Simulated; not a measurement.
# H_i (bond centre, by F) in NaLaF4 (P1), charge +1

How does the lattice of NaLaF4 (P1) respond to H_i (bond centre, by F) at charge +1, and which states lie at the filling edge? The model is a cell of 72 host atoms with 1 H put in.

Method: plane-wave PAW DFT, PBEsol; relaxation and single points of a defect supercell at fixed charge in a uniform background.

### Step 1. Set-up

The cell holds 73 atoms: 12 Na, 12 La, 48 F and 1 H. Cell: a = 10.630 Å, b = 9.770 Å, c = 9.759 Å, α = 101.8°, β = 90.2°, γ = 90.0°. It derives from NaLaF4 (space group P1). Nearest the centre at fractional (0.422, 0.423, 0.519): H73 at 0.00 Å, Na1 at 1.18 Å, F39 at 1.22 Å, F49 at 2.28 Å, F61 at 2.28 Å, F29 at 2.84 Å, F42 at 2.87 Å, La23 at 2.91 Å. The cell carries charge +1.

Screening for the image-charge correction: ε∞ = principal values (2.46, 2.47, 2.57), ε0 = principal values (8.80, 9.09, 15.68), computed on the host (DFPT, PBEsol).

The cell's shortest repeat is 9.8 Å.

### Step 2. Relaxation, PBEsol

Each atom starts 0.05 Å or so off its site in a random direction. Forces are taken at one point at (¼, ¼, ¼). The cell holds 1 electron fewer than the neutral one, with a uniform background that keeps it neutral on the whole.

Contents of qp1.relax/input.yaml:

```yaml
crystal:
  lattice:
    - [-0.02526621, 8.61811788, 6.22362966]
    - [6.16833309, -4.42122477, 6.15307717]
    - [6.14437863, 4.4282739, -6.15502554]
  atoms:
    - { symbol: Na, position: [0.32437409, 0.41515784, 0.5756916] }
    - { symbol: Na, position: [0.32437409, 0.91515784, 0.0756916] }
    - { symbol: Na, position: [0.82437409, 0.41515784, 0.0756916] }
    - { symbol: Na, position: [0.82437409, 0.91515784, 0.5756916] }
    - { symbol: Na, position: [0.34344639, 0.17068403, 0.8358364] }
    - { symbol: Na, position: [0.34344639, 0.67068403, 0.3358364] }
    - { symbol: Na, position: [0.84344639, 0.17068403, 0.3358364] }
    - { symbol: Na, position: [0.84344639, 0.67068403, 0.8358364] }
    - { symbol: Na, position: [0.16837973, 0.11372586, 0.38420126] }
    - { symbol: Na, position: [0.16837973, 0.61372586, 0.88420126] }
    - { symbol: Na, position: [0.66837973, 0.11372586, 0.88420126] }
    - { symbol: Na, position: [0.66837973, 0.61372586, 0.38420126] }
    - { symbol: La, position: [0.49795306, 0.49663214, 0.00504259] }
    - { symbol: La, position: [0.49795306, 0.99663214, 0.50504259] }
    - { symbol: La, position: [0.99795306, 0.49663214, 0.50504259] }
    - { symbol: La, position: [0.99795306, 0.99663214, 0.00504259] }
    - { symbol: La, position: [0.00200562, 0.24717922, 0.75168542] }
    - { symbol: La, position: [0.00200562, 0.74717922, 0.25168542] }
    - { symbol: La, position: [0.50200562, 0.24717922, 0.25168542] }
    - { symbol: La, position: [0.50200562, 0.74717922, 0.75168542] }
    - { symbol: La, position: [0.16483388, 0.36756009, 0.13344806] }
    - { symbol: La, position: [0.16483388, 0.86756009, 0.63344806] }
    - { symbol: La, position: [0.66483388, 0.36756009, 0.63344806] }
    - { symbol: La, position: [0.66483388, 0.86756009, 0.13344806] }
    - { symbol: F, position: [0.1850295, 0.12067647, 0.65414347] }
    - { symbol: F, position: [0.1850295, 0.62067647, 0.15414347] }
    - { symbol: F, position: [0.6850295, 0.12067647, 0.15414347] }
    - { symbol: F, position: [0.6850295, 0.62067647, 0.65414347] }
    - { symbol: F, position: [0.18221622, 0.39138511, 0.38586953] }
    - { symbol: F, position: [0.18221622, 0.89138511, 0.88586953] }
    - { symbol: F, position: [0.68221622, 0.39138511, 0.88586953] }
    - { symbol: F, position: [0.68221622, 0.89138511, 0.38586953] }
    - { symbol: F, position: [0.01866479, 0.19578882, 0.19288619] }
    - { symbol: F, position: [0.01866479, 0.69578882, 0.69288619] }
    - { symbol: F, position: [0.51866479, 0.19578882, 0.69288619] }
    - { symbol: F, position: [0.51866479, 0.69578882, 0.19288619] }
    - { symbol: F, position: [0.02118465, 0.42890785, 0.95898118] }
    - { symbol: F, position: [0.02118465, 0.92890785, 0.45898118] }
    - { symbol: F, position: [0.52118465, 0.42890785, 0.45898118] }
    - { symbol: F, position: [0.52118465, 0.92890785, 0.95898118] }
    - { symbol: F, position: [0.29751168, 0.17192842, 0.1620789] }
    - { symbol: F, position: [0.29751168, 0.67192842, 0.6620789] }
    - { symbol: F, position: [0.79751168, 0.17192842, 0.6620789] }
    - { symbol: F, position: [0.79751168, 0.67192842, 0.1620789] }
    - { symbol: F, position: [0.29415693, 0.40264812, 0.93662195] }
    - { symbol: F, position: [0.29415693, 0.90264812, 0.43662195] }
    - { symbol: F, position: [0.79415693, 0.40264812, 0.43662195] }
    - { symbol: F, position: [0.79415693, 0.90264812, 0.93662195] }
    - { symbol: F, position: [0.37697411, 0.19038638, 0.44534775] }
    - { symbol: F, position: [0.37697411, 0.69038638, 0.94534775] }
    - { symbol: F, position: [0.87697411, 0.19038638, 0.94534775] }
    - { symbol: F, position: [0.87697411, 0.69038638, 0.44534775] }
    - { symbol: F, position: [0.37736083, 0.44868851, 0.20915407] }
    - { symbol: F, position: [0.37736083, 0.94868851, 0.70915407] }
    - { symbol: F, position: [0.87736083, 0.44868851, 0.70915407] }
    - { symbol: F, position: [0.87736083, 0.94868851, 0.20915407] }
    - { symbol: F, position: [0.49438018, 0.24550823, 1.00164867] }
    - { symbol: F, position: [0.49438018, 0.74550823, 0.50164867] }
    - { symbol: F, position: [0.99438018, 0.24550823, 0.50164867] }
    - { symbol: F, position: [0.99438018, 0.74550823, 1.00164867] }
    - { symbol: F, position: [0.48159977, 0.48922867, 0.74781073] }
    - { symbol: F, position: [0.48159977, 0.98922867, 0.24781073] }
    - { symbol: F, position: [0.98159977, 0.48922867, 0.24781073] }
    - { symbol: F, position: [0.98159977, 0.98922867, 0.74781073] }
    - { symbol: F, position: [0.13300658, 0.42948456, 0.68539601] }
    - { symbol: F, position: [0.13300658, 0.92948456, 0.18539601] }
    - { symbol: F, position: [0.63300658, 0.42948456, 0.18539601] }
    - { symbol: F, position: [0.63300658, 0.92948456, 0.68539601] }
    - { symbol: F, position: [0.13691999, 0.17442769, 0.93415522] }
    - { symbol: F, position: [0.13691999, 0.67442769, 0.43415522] }
    - { symbol: F, position: [0.63691999, 0.17442769, 0.43415522] }
    - { symbol: F, position: [0.63691999, 0.67442769, 0.93415522] }
    - { symbol: H, position: [0.42166, 0.422529, 0.518846] }
  host:
    repeats: [1, 1, 1]
    atoms:
      - { symbol: Na, position: [0.32437409, 0.41515784, 0.5756916] }
      - { symbol: Na, position: [0.32437409, 0.91515784, 0.0756916] }
      # ... 70 more atoms of the perfect host
total_charge: 1
basis:
  ecutwfc: 420
  xc_grid: 2
hamiltonian:
  xc: pbesol
kpoints:
  mp_grid: { grid: [1, 1, 1], shift: [0.25, 0.25, 0.25] }
scf:
  occupations: { method: fixed }
  max_iter: 60
output:
  forces: true
  charged_corrections:
    epsilon: [[2.47, 0.0, 0.0], [0.0, 2.5, -0.05], [0.0, -0.05, 2.53]]
    static_epsilon: [[9.07, 0.02, -0.16], [0.02, 10.99, -3.19], [-0.16, -3.19, 13.51]]
    defect_position: [0.42166, 0.422529, 0.518846]
relax:
  f_tol: 0.02
  max_steps: 80
  random_displacement: { amplitude: 0.05, seed: 7200 }
checkpoint:
  write: "../qp1.relax.run"
  compress: false
  write_wavefunctions: true
  write_every: 100000
```

On the command line:

```console
> dft run input.yaml --threads 4 --pin off --max-ram 7536MiB --backend cpu --events-out ev --progress --plain --runs-dir out
```

Numbers of over 12 decimals in the logs are rounded to 6 here.

Output:

```text
[... repeated set-up lines and file paths are left out, and long positions are rounded to six places ...]
Engine: dft, x86_64-unknown-linux-gnu
Pseudopotentials: kind: paw
Pseudopotential: Na, paw, valence charge 9, recommended cutoff 420 eV (normal), Na.paw
Pseudopotential: La, paw, valence charge 11, recommended cutoff 420 eV (normal), La.paw
Pseudopotential: F, paw, valence charge 7, recommended cutoff 420 eV (normal), F.paw
Pseudopotential: H, paw, valence charge 1, recommended cutoff 420 eV (normal), H.paw
Functional definition: PBEsol
  exchange = pbesol_x
  correlation = pbesol_c
Crystal: 73 atoms, lattice volume = 992.090 Å³
Basis set: ecut = 420 eV, 19377 PW (Γ), exchange–correlation on 144×144×144 points (8 copies of the dense FFT grid, shifted against one another)
Bands: 361, of which v1, the nominal top of the filled ones, is band 288 counted from 1 (287 counted from 0)
Symmetry: 1 space group operations
k-points: 1
Non-local potential: Na, projectors of the file, l = 0: 3, l = 1: 2, l = 2: 1
Non-local potential: La, projectors of the file, l = 0: 3, l = 1: 2, l = 2: 2, l = 3: 3
Non-local potential: F, projectors of the file, l = 0: 2, l = 1: 2, l = 2: 1
Non-local potential: H, projectors of the file, l = 0: 2, l = 1: 1
PAW form: soft (Blöchl's): semilocal exchange-correlation on the pseudo side does not see the compensation charge
PAW frozen core: Na, regenerated for the run's functional, and the local potential with it (the file was generated under x = pbe(κ = 0.804, μ = 0.219515), c = pbe(β = 0.066725))
PAW frozen core: La, regenerated for the run's functional, and the local potential with it (the file was generated under x = pbe(κ = 0.804, μ = 0.219515), c = pbe(β = 0.066725))
PAW frozen core: F, regenerated for the run's functional, and the local potential with it (the file was generated under x = pbe(κ = 0.804, μ = 0.219515), c = pbe(β = 0.066725))
PAW one-centre angular grid: Na, 110 points (default); XC on 64 Gauss nodes
PAW one-centre angular grid: La, 590 points (default); XC on 64 Gauss nodes
PAW one-centre angular grid: F, 110 points (default); XC on 64 Gauss nodes
PAW one-centre angular grid: H, 110 points (default); XC on 64 Gauss nodes
Initial density: superposition of atomic densities (neutral atoms scaled as one to the charged cell's electrons: chi_scale 0, normalization atom), corrected by the library's trained network
Initial wavefunctions: pseudopotential atomic-orbital guess
Functional: x = pbesol(κ = 0.804, μ = 0.123457), c = pbesol(β = 0.046)
SCF iter   1: F=—  HF=-130216.692935 eV  |F-HF|=—  |Δ(HF+E_count)|=         —  Δρ=1.38e-2  dr2=2.10e0  ethr=1.77e-3  ⟨swp⟩=4.0  Hψ=993  notcnv=0  defer=66
preconditioner: auto → Resta (q_TF=auto, 2.492 Å⁻¹)  ε∞=4.0  [insulator: Δε(μ)=5.908 eV  Ē_g=15.988 eV  n_scr=254 (ndim 8)  ℏωp=27.7 eV  f_vac=0.087  ε∞_Penn≈4.0]
SCF iter   2: F=—  HF=-130216.120468 eV  |F-HF|=—  |Δ(HF+E_count)|=   5.72e-1  Δρ=5.38e-3  dr2=5.38e-1  ethr=3.64e-4  ⟨swp⟩=5.0  Hψ=659  notcnv=0  defer=69
SCF iter   3: F=—  HF=-130215.950827 eV  |F-HF|=—  |Δ(HF+E_count)|=   1.70e-1  Δρ=2.58e-3  dr2=1.68e-1  ethr=9.34e-5  ⟨swp⟩=5.0  Hψ=680  notcnv=0  defer=71
SCF iter   4: F=—  HF=-130215.879162 eV  |F-HF|=—  |Δ(HF+E_count)|=   7.17e-2  Δρ=8.03e-4  dr2=8.46e-3  ethr=2.92e-5  ⟨swp⟩=5.0  Hψ=943  notcnv=0  defer=71
SCF iter   5: F=—  HF=-130215.879543 eV  |F-HF|=—  |Δ(HF+E_count)|=   3.80e-4  Δρ=4.53e-4  dr2=1.40e-3  ethr=1.47e-6  ⟨swp⟩=3.0  Hψ=676  notcnv=0  defer=71
SCF iter   6: F=—  HF=-130215.879366 eV  |F-HF|=—  |Δ(HF+E_count)|=   1.77e-4  Δρ=1.86e-4  dr2=2.44e-4  ethr=2.42e-7  ⟨swp⟩=3.0  Hψ=582  notcnv=0  defer=71
SCF iter   7: F=—  HF=-130215.879370 eV  |F-HF|=—  |Δ(HF+E_count)|=   4.82e-6  Δρ=4.72e-5  dr2=2.39e-5  ethr=4.23e-8  ⟨swp⟩=2.0  Hψ=576  notcnv=0  defer=71
SCF iter   8: F=-130215.879387 eV  HF=-130215.879386 eV  |F-HF|=1.67e-6  |Δ(HF+E_count)|=   1.55e-5  Δρ=1.48e-5  dr2=2.93e-6  ethr=1.74e-9  ⟨swp⟩=4.0  Hψ=1079  notcnv=0
SCF 1 converged in 8 iterations: F = -130215.879387 eV  dr2 = 2.93e-6
  greatest PAW one-centre occupation: 1.006 electrons in one spin orbital (limit 2), on the Na atom at site 0 (counted from 0), in its partial waves of l = 1
relax step   1: F+E_penalty+E_count = -130215.87938750 eV  Δ(F+E_penalty+E_count) = +0.000e0 eV  max|allowed force component| = 9.359e0 eV/Å  Δτ_max = 0.0000 Å  (8 SCF iters, dr2 threshold 1.00e-5 eV, accepted)
[... the SCF cycles and remarks between the steps are left out from here to the last step ...]
relax step   2: F+E_penalty+E_count = -130218.13536247 eV  Δ(F+E_penalty+E_count) = -2.256e0 eV  max|allowed force component| = 7.085e0 eV/Å  Δτ_max = 0.1949 Å  (6 SCF iters, dr2 threshold 1.00e-4 eV, accepted)
relax step   3: F+E_penalty+E_count = -130219.35806886 eV  Δ(F+E_penalty+E_count) = -1.223e0 eV  max|allowed force component| = 3.820e0 eV/Å  Δτ_max = 0.1232 Å  (6 SCF iters, dr2 threshold 1.00e-4 eV, accepted)
relax step   4: F+E_penalty+E_count = -130219.89469085 eV  Δ(F+E_penalty+E_count) = -5.366e-1 eV  max|allowed force component| = 1.531e0 eV/Å  Δτ_max = 0.2000 Å  (6 SCF iters, dr2 threshold 1.00e-4 eV, accepted)
relax step   5: F+E_penalty+E_count = -130220.27364937 eV  Δ(F+E_penalty+E_count) = -3.790e-1 eV  max|allowed force component| = 1.514e0 eV/Å  Δτ_max = 0.1936 Å  (6 SCF iters, dr2 threshold 1.00e-4 eV, accepted)
relax step   6: F+E_penalty+E_count = -130220.54896381 eV  Δ(F+E_penalty+E_count) = -2.753e-1 eV  max|allowed force component| = 1.359e0 eV/Å  Δτ_max = 0.1970 Å  (5 SCF iters, dr2 threshold 1.00e-4 eV, accepted)
relax step   7: F+E_penalty+E_count = -130220.82045603 eV  Δ(F+E_penalty+E_count) = -2.715e-1 eV  max|allowed force component| = 3.991e-1 eV/Å  Δτ_max = 0.1943 Å  (6 SCF iters, dr2 threshold 1.00e-4 eV, accepted)
relax step   8: F+E_penalty+E_count = -130220.96884212 eV  Δ(F+E_penalty+E_count) = -1.484e-1 eV  max|allowed force component| = 5.713e-1 eV/Å  Δτ_max = 0.1941 Å  (7 SCF iters, dr2 threshold 1.37e-5 eV, accepted)
relax step   9: F+E_penalty+E_count = -130221.07034052 eV  Δ(F+E_penalty+E_count) = -1.015e-1 eV  max|allowed force component| = 3.672e-1 eV/Å  Δτ_max = 0.2000 Å  (7 SCF iters, dr2 threshold 2.81e-5 eV, accepted)
relax step  10: F+E_penalty+E_count = -130221.14584966 eV  Δ(F+E_penalty+E_count) = -7.551e-2 eV  max|allowed force component| = 2.131e-1 eV/Å  Δτ_max = 0.1948 Å  (6 SCF iters, dr2 threshold 5.57e-5 eV, accepted)
relax step  11: F+E_penalty+E_count = -130221.17946861 eV  Δ(F+E_penalty+E_count) = -3.362e-2 eV  max|allowed force component| = 4.143e-1 eV/Å  Δτ_max = 0.1946 Å  (7 SCF iters, dr2 threshold 1.53e-5 eV, accepted)
relax step  12: F+E_penalty+E_count = -130221.18750327 eV  Δ(F+E_penalty+E_count) = -8.035e-3 eV  max|allowed force component| = 4.154e-1 eV/Å  Δτ_max = 0.1691 Å  (5 SCF iters, dr2 threshold 5.78e-5 eV, accepted)
relax step  13: F+E_penalty+E_count = -130221.20608541 eV  Δ(F+E_penalty+E_count) = -1.858e-2 eV  max|allowed force component| = 6.128e-2 eV/Å  Δτ_max = 0.0566 Å  (5 SCF iters, dr2 threshold 1.00e-4 eV, accepted)
relax step  14: F+E_penalty+E_count = -130221.20610125 eV  Δ(F+E_penalty+E_count) = -1.585e-5 eV  max|allowed force component| = 6.121e-2 eV/Å  Δτ_max = 0.0000 Å  (5 SCF iters, accepted)
SCF iter   1: F=—  HF=-130221.208503 eV  |F-HF|=—  |Δ(HF+E_count)|=         —  Δρ=1.03e-3  dr2=5.56e-3  ethr=8.71e-6  ⟨swp⟩=4.0  Hψ=753  notcnv=0  defer=71
SCF iter   2: F=—  HF=-130221.206918 eV  |F-HF|=—  |Δ(HF+E_count)|=   1.59e-3  Δρ=5.33e-4  dr2=1.68e-3  ethr=9.66e-7  ⟨swp⟩=2.0  Hψ=544  notcnv=0  defer=71
SCF iter   3: F=—  HF=-130221.206235 eV  |F-HF|=—  |Δ(HF+E_count)|=   6.83e-4  Δρ=1.55e-4  dr2=1.76e-4  ethr=2.92e-7  ⟨swp⟩=2.0  Hψ=581  notcnv=0  defer=69
SCF iter   4: F=—  HF=-130221.206178 eV  |F-HF|=—  |Δ(HF+E_count)|=   5.74e-5  Δρ=5.01e-5  dr2=2.11e-5  ethr=3.06e-8  ⟨swp⟩=3.0  Hψ=581  notcnv=0  defer=63
SCF iter   5: F=—  HF=-130221.207319 eV  |F-HF|=—  |Δ(HF+E_count)|=   1.14e-3  Δρ=1.93e-5  dr2=3.69e-6  ethr=3.66e-9  ⟨swp⟩=3.0  Hψ=600  notcnv=0  defer=59
SCF iter   6: F=—  HF=-130221.207320 eV  |F-HF|=—  |Δ(HF+E_count)|=   8.78e-7  Δρ=1.28e-5  dr2=1.00e-6  ethr=6.41e-10  ⟨swp⟩=2.0  Hψ=575  notcnv=0  defer=59
SCF iter   7: F=-130221.207320 eV  HF=-130221.207320 eV  |F-HF|=7.67e-8  |Δ(HF+E_count)|=   5.71e-8  Δρ=3.57e-6  dr2=8.17e-8  ethr=1.74e-11  ⟨swp⟩=3.0  Hψ=1509  notcnv=0
SCF 15 converged in 7 iterations: F = -130221.207320 eV  dr2 = 8.17e-8
relax step  15: F+E_penalty+E_count = -130221.20731984 eV  Δ(F+E_penalty+E_count) = -1.219e-3 eV  max|allowed force component| = 1.857e-2 eV/Å  Δτ_max = 0.0168 Å  (7 SCF iters, accepted)
NSCF: frozen V_eff on 1 k-points
the band table was solved once a step of the walk had ended and its energy, with any forces and stress, was formed, with the checks that follow a solve (1414 applications of the Hamiltonian). They found nothing against the state; [...]
SCF converged after 7 iterations
Free energy (F): -130221.207320 eV
Harris-Foulkes:  -130221.207320 eV  (|F-HF|=7.67e-8)
Internal energy: -130221.207320 eV  (E = F + TS)
E sigma→0 (E₀):  -130221.207320 eV
Fermi energy:    3.853254 eV
--- Per-component energies (eV) ---
  E_band       = -4054.140660
  E_kinetic    = 13680.933174
  E_local      = -44301.736779  (includes V_loc(G=0)·N_el)
  E_nonlocal   = 6099.115616
  E_hartree    = 16073.508268
  E_xc         = -5922.767568
  E_vxc        = -7265.837916  (∫ρ·V_xc dr)
  E_paw        = -76284.020906  (= ΣΔE_a)
  E_vpaw       = -4413.730251  (= ΣTr[D̂ρ^β])
  E_aug_tail   = 0.096981  (compensation charges beyond the density's cutoff)
  E_ewald      = -39571.063792
  E_core_change = 4.727685  (= ΣΔE_core)
  E_smearing   = -0.000000  (= −TS)
  E_closure    = 0.000000  (closes the sum)
  E_deformation_potential = 15.593688  (in the stress; not in F)
  Σ components = -130221.207320   (vs F -130221.207320, Δ=0.00e0)
--- Forces (eV/Å), atoms counted from 1 ---
  atom   1  Na     0.01246696    -0.00127841     0.00785347
  atom   2  Na     0.00375046    -0.00071649    -0.00276638
  [... 16 atoms left out ...]
  atom  19  La     0.00519368     0.00386338    -0.01332965
  [... 3 atoms left out ...]
  atom  23  La    -0.00209727    -0.00669645     0.01856475
  [... 5 atoms left out ...]
  atom  29  F      0.00743754     0.00112252    -0.00510370
  [... 9 atoms left out ...]
  atom  39  F     -0.00202486    -0.00121740    -0.00364981
  [... 2 atoms left out ...]
  atom  42  F     -0.01087225     0.00214925    -0.00680888
  [... 6 atoms left out ...]
  atom  49  F     -0.00142136    -0.01416536     0.01162731
  [... 3 atoms left out ...]
  atom  53  F     -0.00239124    -0.00379580     0.00360578
  [... 7 atoms left out ...]
  atom  61  F      0.00305409    -0.00189837    -0.01436500
  [... 11 atoms left out ...]
  atom  73  H      0.00280176     0.01836647    -0.01167593
  max |Σ_I F_I| component: 1.10e-4 eV/Å
--- Charged-cell corrections in eV (Makov–Payne, q = +1.000 e, ε = [[9.070, 0.020, -0.160], [0.020, 10.990, -3.190], [-0.160, -3.190, 13.510]]) ---
  F (periodic)     = -130221.207320  (uncorrected; the corrections below are reported, never added to it)
  E_corr1          = +0.185932  (monopole, q²α_M/2ε̄L, of the cell on which ε is isotropic)
  F Makov-Payne    = -130221.021388  (F + E_corr1; no measured alignment; for a localised charge, not one spread in a band: unchecked)
  no potential alignment in this run, which stands beside a crystal: run the host's input off dft write-host-input, and read the two finished runs by dft place-levels (neither reads a slab, a wire or a sheet, whose cell leaves a vacuum)
--- Band table (eV) ---
  k-point 0: bands = ["-43.3411", "-43.1934", "-43.1661", "-43.0847", [... 353 left out ...] "10.7828", "10.7875", "10.7891", "10.7954"]
--- Relaxed structure (15 steps of the walk, 15 accepted, 0 SCFs on fresh bases) ---
  F+E_penalty+E_count = -130221.20731984 eV   max|allowed force component| = 1.857e-2 eV/Å
  atoms:
    - { symbol: Na, position: [0.304309, 0.452304, 0.604459] }
    - { symbol: Na, position: [0.324423, 0.916062, 0.076915] }
    [... 16 atoms left out ...]
    - { symbol: La, position: [0.510895, 0.236530, 0.224431] }
    [... 3 atoms left out ...]
    - { symbol: La, position: [0.665856, 0.367749, 0.637454] }
    [... 5 atoms left out ...]
    - { symbol: F, position: [0.181567, 0.395458, 0.392924] }
    [... 9 atoms left out ...]
    - { symbol: F, position: [0.479784, 0.394815, 0.469006] }
    [... 2 atoms left out ...]
    - { symbol: F, position: [0.297966, 0.681650, 0.669986] }
    [... 6 atoms left out ...]
    - { symbol: F, position: [0.366770, 0.193409, 0.450865] }
    [... 3 atoms left out ...]
    - { symbol: F, position: [0.382357, 0.444630, 0.207683] }
    [... 7 atoms left out ...]
    - { symbol: F, position: [0.481219, 0.493187, 0.749241] }
    [... 11 atoms left out ...]
    - { symbol: H, position: [0.420168, 0.289350, 0.470400] }
```

Run time: 1.9 min. Hardware: 4 threads of Intel Xeon 6975P-C (Granite Rapids), shared host; peak memory 2.3 GiB.

Step by step:

```tsv
step	energy less that of the first step (eV)	largest force component (eV/Å)
1	0.0000	9.3593
2	-2.2560	7.0847
3	-3.4787	3.8196
4	-4.0153	1.5312
5	-4.3943	1.5142
6	-4.6696	1.3592
7	-4.9411	0.3991
8	-5.0895	0.5713
9	-5.1910	0.3672
10	-5.2665	0.2131
11	-5.3001	0.4143
12	-5.3081	0.4154
13	-5.3267	0.0613
14	-5.3267	0.0612
15	-5.3279	0.0186
```

The atoms that moved most (Å, from the sites as typed, ahead of the random displacement, the mean shift of all atoms taken out):

```tsv
atom	dx	dy	dz	length
H73	-1.124	0.362	-0.531	1.294
F39	-0.152	-0.161	-0.529	0.574
Na1	0.402	-0.209	-0.074	0.459
La19	-0.238	0.004	0.157	0.285
Na12	0.028	-0.021	0.191	0.195
Na9	0.016	-0.127	-0.113	0.171
F65	0.126	-0.089	-0.058	0.164
F57	-0.092	-0.005	0.115	0.147
```

The largest force component ends at 0.0186 eV/Å, within the tolerance of 0.02 eV/Å. The energy fell by 5.33 eV, counted from the randomly displaced start.

Neighbours of H73 at the end:

```tsv
atom	distance (Å)
F49	1.079
F39	1.212
Na1	2.217
F71	2.488
La19	2.542
F35	2.626
F29	2.896
La23	3.087
F61	3.092
La14	3.145
```

Among the atoms that came to bonding distance: F49–H73 1.08 Å (from 2.28).

(Continued in part 2 of 2.)

[Logs are printed without paths, hosts, clocks, repeated set-up lines and the standing remarks that a program may print on its own settings, such as how far it seeks lower states.]

[Hosts, paths, dates, database ids (printed as entryN), source tags and the programs' standing remarks are cut or masked in the printed files.]

[A defect's name tells the site on which it was built; relaxed atoms can leave that site.]

[For some hosts the program warned that the k-mesh of the response run may be too coarse for force constants and the static dielectric constant; such warnings are not shown here.]
